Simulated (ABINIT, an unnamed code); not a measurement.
# Ag (Silver): electron-phonon coupling, part 2 of 7

Wanted: the coupling constant λ of Ag (Silver) at ambient pressure.

ABINIT 10.8.3; DFT PBE, scalar-relativistic, plane waves, PseudoDojo norm-conserving pseudopotentials.

So far. Step 3 (Relaxing the cell and atoms): The volume changes by +4.8 % in this run and stands +4.8 % from the first cell. Step 4 (Ground state): The cell stands at -1.8 GPa: the relaxation ran with a smoothed and higher cutoff, and the difference is a stress of the finite basis. The relaxed cell has a = 4.150 Å (conventional setting).

### 5. Linear response at Γ

At q = 0 one unit cell holds all displacements. The response is solved for single atoms along the cell's directions, and symmetry skips those that follow from others. The crystal is treated as a metal, which screens a static field, so no field response is asked.

File dfpt_gamma.abi:

```

# common to the responses
getwfk_filepath "gso_WFK"
kptopt 2
nqpt 1
qpt 0.0 0.0 0.0
asr 0
chneut 0

# displacements
rfphon 1
rfatpol 1 1
rfdir 1 1 1
tolvrs 1.0d-10
prtwf 0
prtpot 1

# basis, mesh and filling
ecut 37.0
ngkpt 12 12 12
nshiftk 1
shiftk 0.0 0.0 0.0
istwfk *1
occopt 7
tsmear 0.01
nband 16
nstep 100
diemac 1000000.0
prtebands 0
prtgsr 0

# cell and atoms
acell 5.544751474 5.544751474 5.544751474
rprim 
    0.0 0.7071067812 0.7071067812
    0.7071067812 0.0 0.7071067812
    0.7071067812 0.7071067812 0.0
ntypat 1
znucl 47
natom 1
typat 1
xred 
    0.0 0.0 0.0
pp_dirpath "./pseudo"
pseudos "Ag.upf"
```

On the command line:

```sh
OMP_NUM_THREADS=1 mpirun -n 8 abinit dfpt_gamma.abi > dfpt_gamma.log
```

Numbers of over 12 decimals in the logs are rounded to 6 here.

dfpt_gamma.abo, the main output file:

```text
[banners, grids, parts of the stress and lines that vanish by symmetry left out]
- input  file    -> dfpt_gamma.abi
- output file    -> dfpt_gamma.abo
- root for input  files -> dfpt_gammai
- root for output files -> dfpt_gammao

 Symmetries : space group Fm -3 m (#225); Bravais cF (face-center cubic)
================================================================================
 Values of the parameters that define the memory need of the present run (RF).
     intxc =       0      iscf =       7    lmnmax =       6     lnmax =       6
     mgfft =      32  mpssoang =       3    mqgrid =    3001     natom =       1
  nloc_mem =       1    nspden =       1   nspinor =       1    nsppol =       1
      nsym =      48    n1xccc =    2501    ntypat =       1    occopt =       7
   xclevel =       2
-    mband =          16        mffmem =           1         mkmem =         109
-   mkqmem =         109        mk1mem =         109           mpw =        1316
      nfft =       32768          nkpt =         868
- my_mband =          16
================================================================================
================================================================================

--------------------------------------------------------------------------------
------------- Echo of variables that govern the present computation ------------
--------------------------------------------------------------------------------
-
- outvars: echo of selected default values
-   iomode0 =  0 , fftalg0 =312 , wfoptalg0 =  0
-
- outvars: echo of global parameters not present in the input file
-  max_nthreads =    1
-
 -outvars: echo values of preprocessed input variables --------
            acell      5.5447514740E+00  5.5447514740E+00  5.5447514740E+00 Bohr
              amu      1.07868200E+02
              asr           0
           chneut           0
             ecut      3.70000000E+01 Hartree
-          fftalg         312
           istwfk        1    0    0    0    0    0    1    0    0    0
                         0    0    0    0    0    0    0    0    0    0
                         0    0    0    0    0    0    0    0    0    0
                         0    0    0    0    0    0    0    0    0    0
                         0    0    0    0    0    0    0    0    0    0
                       outvar_i_n : Printing only first  50 k-points.
              ixc     -101130
              kpt      0.00000000E+00  0.00000000E+00  0.00000000E+00
                       8.33333333E-02  0.00000000E+00  0.00000000E+00
                       1.66666667E-01  0.00000000E+00  0.00000000E+00
                       2.50000000E-01  0.00000000E+00  0.00000000E+00
                       [...]
                       outvar_i_n : Printing only first  50 k-points.
           kptopt           2
         kptrlatt       12    0    0      0   12    0      0    0   12
          kptrlen      6.65370177E+01
P           mkmem         109
P          mkqmem         109
P          mk1mem         109
            natom           1
            nband          16
           nbdbuf           2
            ngfft          32      32      32
             nkpt         868
             nqpt           1
            nstep         100
             nsym          48
           ntypat           1
              occ      2.000000  2.000000  2.000000  2.000000  2.000000  2.000000
                       2.000000  2.000000  2.000000  1.000000  0.000000  0.000000
                       0.000000  0.000000  0.000000  0.000000
                       2.000000  2.000000  2.000000  2.000000  2.000000  2.000000
                       [...]
                       prtocc : prtvol=0, do not print more k-points.
           occopt           7
        optdriver           1
        prtebands           0
           prtgsr           0
           prtpot           1
            prtwf           0
           rfphon           1
            rprim      0.0000000000E+00  7.0710678120E-01  7.0710678120E-01
                       7.0710678120E-01  0.0000000000E+00  7.0710678120E-01
                       7.0710678120E-01  7.0710678120E-01  0.0000000000E+00
          spgroup         225
           symrel      1  0  0   0  1  0   0  0  1      -1  0  0   0 -1  0   0  0 -1
                       0 -1  1   0 -1  0   1 -1  0       0  1 -1   0  1  0  -1  1  0
                      -1  0  0  -1  0  1  -1  1  0       1  0  0   1  0 -1   1 -1  0
                       0  1 -1   1  0 -1   0  0 -1       0 -1  1  -1  0  1   0  0  1
                       [...]
           tolvrs      1.00000000E-10
            typat      1
              wtk        0.00058    0.00116    0.00116    0.00116    0.00116    0.00116
                         0.00058    0.00116    0.00116    0.00116    0.00116    0.00116
                         0.00116    0.00116    0.00116    0.00116    0.00116    0.00116
                         0.00116    0.00116    0.00116    0.00116    0.00116    0.00116
                       [...]
                       outvars : Printing only first  50 k-points.
            znucl       47.00000

================================================================================

 chkinp: Checking input parameters for consistency.

================================================================================
== DATASET  1 ==================================================================
-   mpi_nproc: 8, omp_nthreads: 1 (-1 if OMP is not activated)

--- !DatasetInfo
iteration_state: {dtset: 1, }
dimensions: {natom: 1, nkpt: 868, mband: 16, nsppol: 1, nspinor: 1, nspden: 1, mpw: 1316, }
cutoff_energies: {ecut:  37.0, pawecutdg:  -1.0, }
electrons: {nelect:   1.90000000E+01, charge:   0.00000000E+00, occopt:   7.00000000E+00, tsmear:   1.00000000E-02, }
meta: {optdriver: 1, rfphon: 1, }
...

 mkfilename: getwfk from: gso_WFK

 Real(R)+Recip(G) space primitive vectors, cartesian coordinates (Bohr,Bohr^-1):
 R(1)=  0.0000000  3.9207314  3.9207314  G(1)= -0.1275272  0.1275272  0.1275272
 R(2)=  3.9207314  0.0000000  3.9207314  G(2)=  0.1275272 -0.1275272  0.1275272
 R(3)=  3.9207314  3.9207314  0.0000000  G(3)=  0.1275272  0.1275272 -0.1275272
 Unit cell volume ucvol=  1.2054002E+02 bohr^3
 Angles (23,13,12)=  6.00000000E+01  6.00000000E+01  6.00000000E+01 degrees
 setup1 : take into account q-point for computing boxcut.

 getcut: wavevector=  0.0000  0.0000  0.0000  ngfft=  32  32  32
         ecut(hartree)=     37.000   => boxcut(ratio)=   2.10767

--- Pseudopotential description ------------------------------------------------
- pspini: atom type   1  psp file is ./pseudo/Ag.upf

   5.23596048E+02                                ecore*ucvol(ha*bohr**3)
--------------------------------------------------------------------------------

 ==>  initialize data related to q vector <==

 The list of irreducible perturbations for this q vector is:
    1)    idir= 1    ipert=   1

================================================================================

 The perturbation idir=   2  ipert=   1 is
 symmetric of a previously calculated perturbation.
 So, its SCF calculation is not needed.

 The perturbation idir=   3  ipert=   1 is
 symmetric of a previously calculated perturbation.
 So, its SCF calculation is not needed.

--------------------------------------------------------------------------------
 Perturbation wavevector (in red.coord.)   0.000000  0.000000  0.000000
 Perturbation : displacement of atom   1   along direction   1
 Found     4 symmetries that leave the perturbation invariant.
 symkpt : the number of k-points, thanks to the symmetries,
 is reduced to   280 .

--------------------------------------------------------------------------------

--------------------------------------------------------------------------------

 dfpt_looppert : total number of electrons, from k and k+q
  fully or partially occupied states are    1.900000E+01 and    1.900000E+01.
 Initialisation of the first-order wave-functions :
  ireadwf=   0

--- !BeginCycle
iteration_state: {dtset: 1, }
solver: {iscf: 7, nstep: 100, nline: 4, wfoptalg: 0, }
tolerances: {tolvrs: 1.00E-10, }
...

     iter   2DEtotal(Ha)        deltaE(Ha) residm    vres2
-ETOT  1  0.885875     -6.495E+03 3.180E+01 4.227E+02
 ETOT  2  6.79695886162790E-03 -8.791E-01 2.225E-02 2.141E+01
 ETOT  3 -1.12990643185640E-03 -7.927E-03 4.737E-05 1.795E-01
 ETOT  4 -1.17702023283073E-03 -4.711E-05 1.025E-06 1.236E-02
 ETOT  5 -1.18611753180176E-03 -9.097E-06 3.290E-08 5.762E-04
 ETOT  6 -1.18619081615634E-03 -7.328E-08 1.602E-09 2.362E-04
 ETOT  7 -1.18630790450425E-03 -1.171E-07 8.830E-11 8.697E-06
 ETOT  8 -1.18631195812213E-03 -4.054E-09 1.202E-11 7.321E-09
 ETOT  9 -1.18631200086838E-03 -4.275E-11 1.606E-13 7.210E-11

 At SCF step    9       vres2   =  7.21E-11 < tolvrs=  1.00E-10 =>converged.
================================================================================

 ----iterations are completed or convergence reached----

 Mean square residual over all n,k,spin=   14.060E-16; max=  16.060E-14

 Thirteen components of 2nd-order total energy (hartree) are
 1,2,3: 0th-order hamiltonian combined with 1st-order wavefunctions
     kin0=   7.07207417E+03 eigvalue=   1.54850342E+02  local=  -3.84661403E+03
 4,5,6: 1st-order hamiltonian combined with 1st and 0th-order wfs
 loc psp =  -7.12201465E+03  Hartree=   2.06071117E+03     xc=  -3.39053551E+02
 note that "loc psp" includes a xc core correction that could be resolved
 7,8,9: eventually, occupation + non-local contributions
    edocc=   2.45120113E+02     enl0=   1.14842711E+03   enl1=  -5.86901599E+03
 1-9 gives the relaxation energy (to be shifted if some occ is /=2.0)
   erelax=  -6.49551531E+03
 10,11,12 Non-relaxation  contributions : frozen-wavefunctions and Ewald
 fr.local=   3.64802713E+03 fr.nonlo=   2.93450694E+03  Ewald=   0.00000000E+00
 13,14 Frozen wf xc core corrections (1) and (2)
 frxc 1  =  -6.50088416E+02  frxc 2 =   5.63068467E+02
 Resulting in :
 2DEtotal=   -0.1186312001E-02 Ha. Also 2DEtotal=   -0.322811940639E-01 eV
    (2DErelax=   -6.4955153127E+03 Ha. 2DEnonrelax=    6.4955141264E+03 Ha)
    (  non-var. 2DEtotal :   -1.1926744602E-03 Ha)

================================================================================

 ---- first-order wavefunction calculations are completed ----

 ==> Compute Derivative Database <==

  2nd-order matrix (non-cartesian coordinates, masses not included,
   asr not included )
     j1       j2             matrix element
  dir pert dir pert     real part     imaginary part

   1    1   1    1        -0.0011926686         0.0000000000
   1    1   2    1        -0.0005963343         0.0000000000
   1    1   3    1        -0.0005963343         0.0000000000
   1    1   2    3         0.0000000000         0.0000000000
   1    1   3    3         0.0000000000         0.0000000000

   2    1   1    1        -0.0005963343         0.0000000000
   2    1   2    1        -0.0011926686         0.0000000000
   2    1   3    1        -0.0005963343         0.0000000000
   2    1   1    3         0.0000000000         0.0000000000
   2    1   3    3         0.0000000000         0.0000000000

   3    1   1    1        -0.0005963343         0.0000000000
   3    1   2    1        -0.0005963343         0.0000000000
   3    1   3    1        -0.0011926686         0.0000000000
   3    1   1    3         0.0000000000         0.0000000000
   3    1   2    3         0.0000000000         0.0000000000

   1    3   2    1         0.0000000000         0.0000000000
   1    3   3    1         0.0000000000         0.0000000000

   2    3   1    1         0.0000000000         0.0000000000
   2    3   3    1         0.0000000000         0.0000000000

   3    3   1    1         0.0000000000         0.0000000000
   3    3   2    1         0.0000000000         0.0000000000

  Dynamical matrix, in cartesian coordinates,
   if specified in the inputs, asr has been imposed
     j1       j2             matrix element
  dir pert dir pert     real part    imaginary part

   1    1   1    1        -0.0000387932         0.0000000000
   1    1   2    1         0.0000000000         0.0000000000
   1    1   3    1        -0.0000000000         0.0000000000

   2    1   1    1         0.0000000000         0.0000000000
   2    1   2    1        -0.0000387932         0.0000000000
   2    1   3    1         0.0000000000         0.0000000000

   3    1   1    1         0.0000000000         0.0000000000
   3    1   2    1         0.0000000000         0.0000000000
   3    1   3    1        -0.0000387932         0.0000000000

  Phonon wavevector (reduced coordinates) :  0.00000  0.00000  0.00000
 Phonon energies in Hartree :
  -1.404595E-05 -1.404595E-05 -1.404595E-05
 Phonon frequencies in cm-1    :
- -3.082729E+00 -3.082729E+00 -3.082729E+00

== END DATASET(S) ==============================================================
================================================================================

 -outvars: echo values of variables after computation
            acell      5.5447514740E+00  5.5447514740E+00  5.5447514740E+00 Bohr
           etotal     -1.1863120009E-03
            fcart      0.0000000000E+00  0.0000000000E+00  0.0000000000E+00
           strten      0.0000000000E+00  0.0000000000E+00  0.0000000000E+00
================================================================================
```

With one atom there are acoustic modes alone, which should vanish; they come out at 3.08 cm⁻¹ in size, the error that the sum rule removes later.

(Continued in part 3 of 7.)

[Host names and launcher messages were left out of these logs when they were recorded.]

[Logs are printed without paths, hosts, clocks, repeated set-up lines and the standing remarks that a program may print on its own settings, such as how far it seeks lower states.]

[Hosts, paths, dates, database ids (printed as entryN), source tags and the programs' standing remarks are cut or masked in the printed files.]
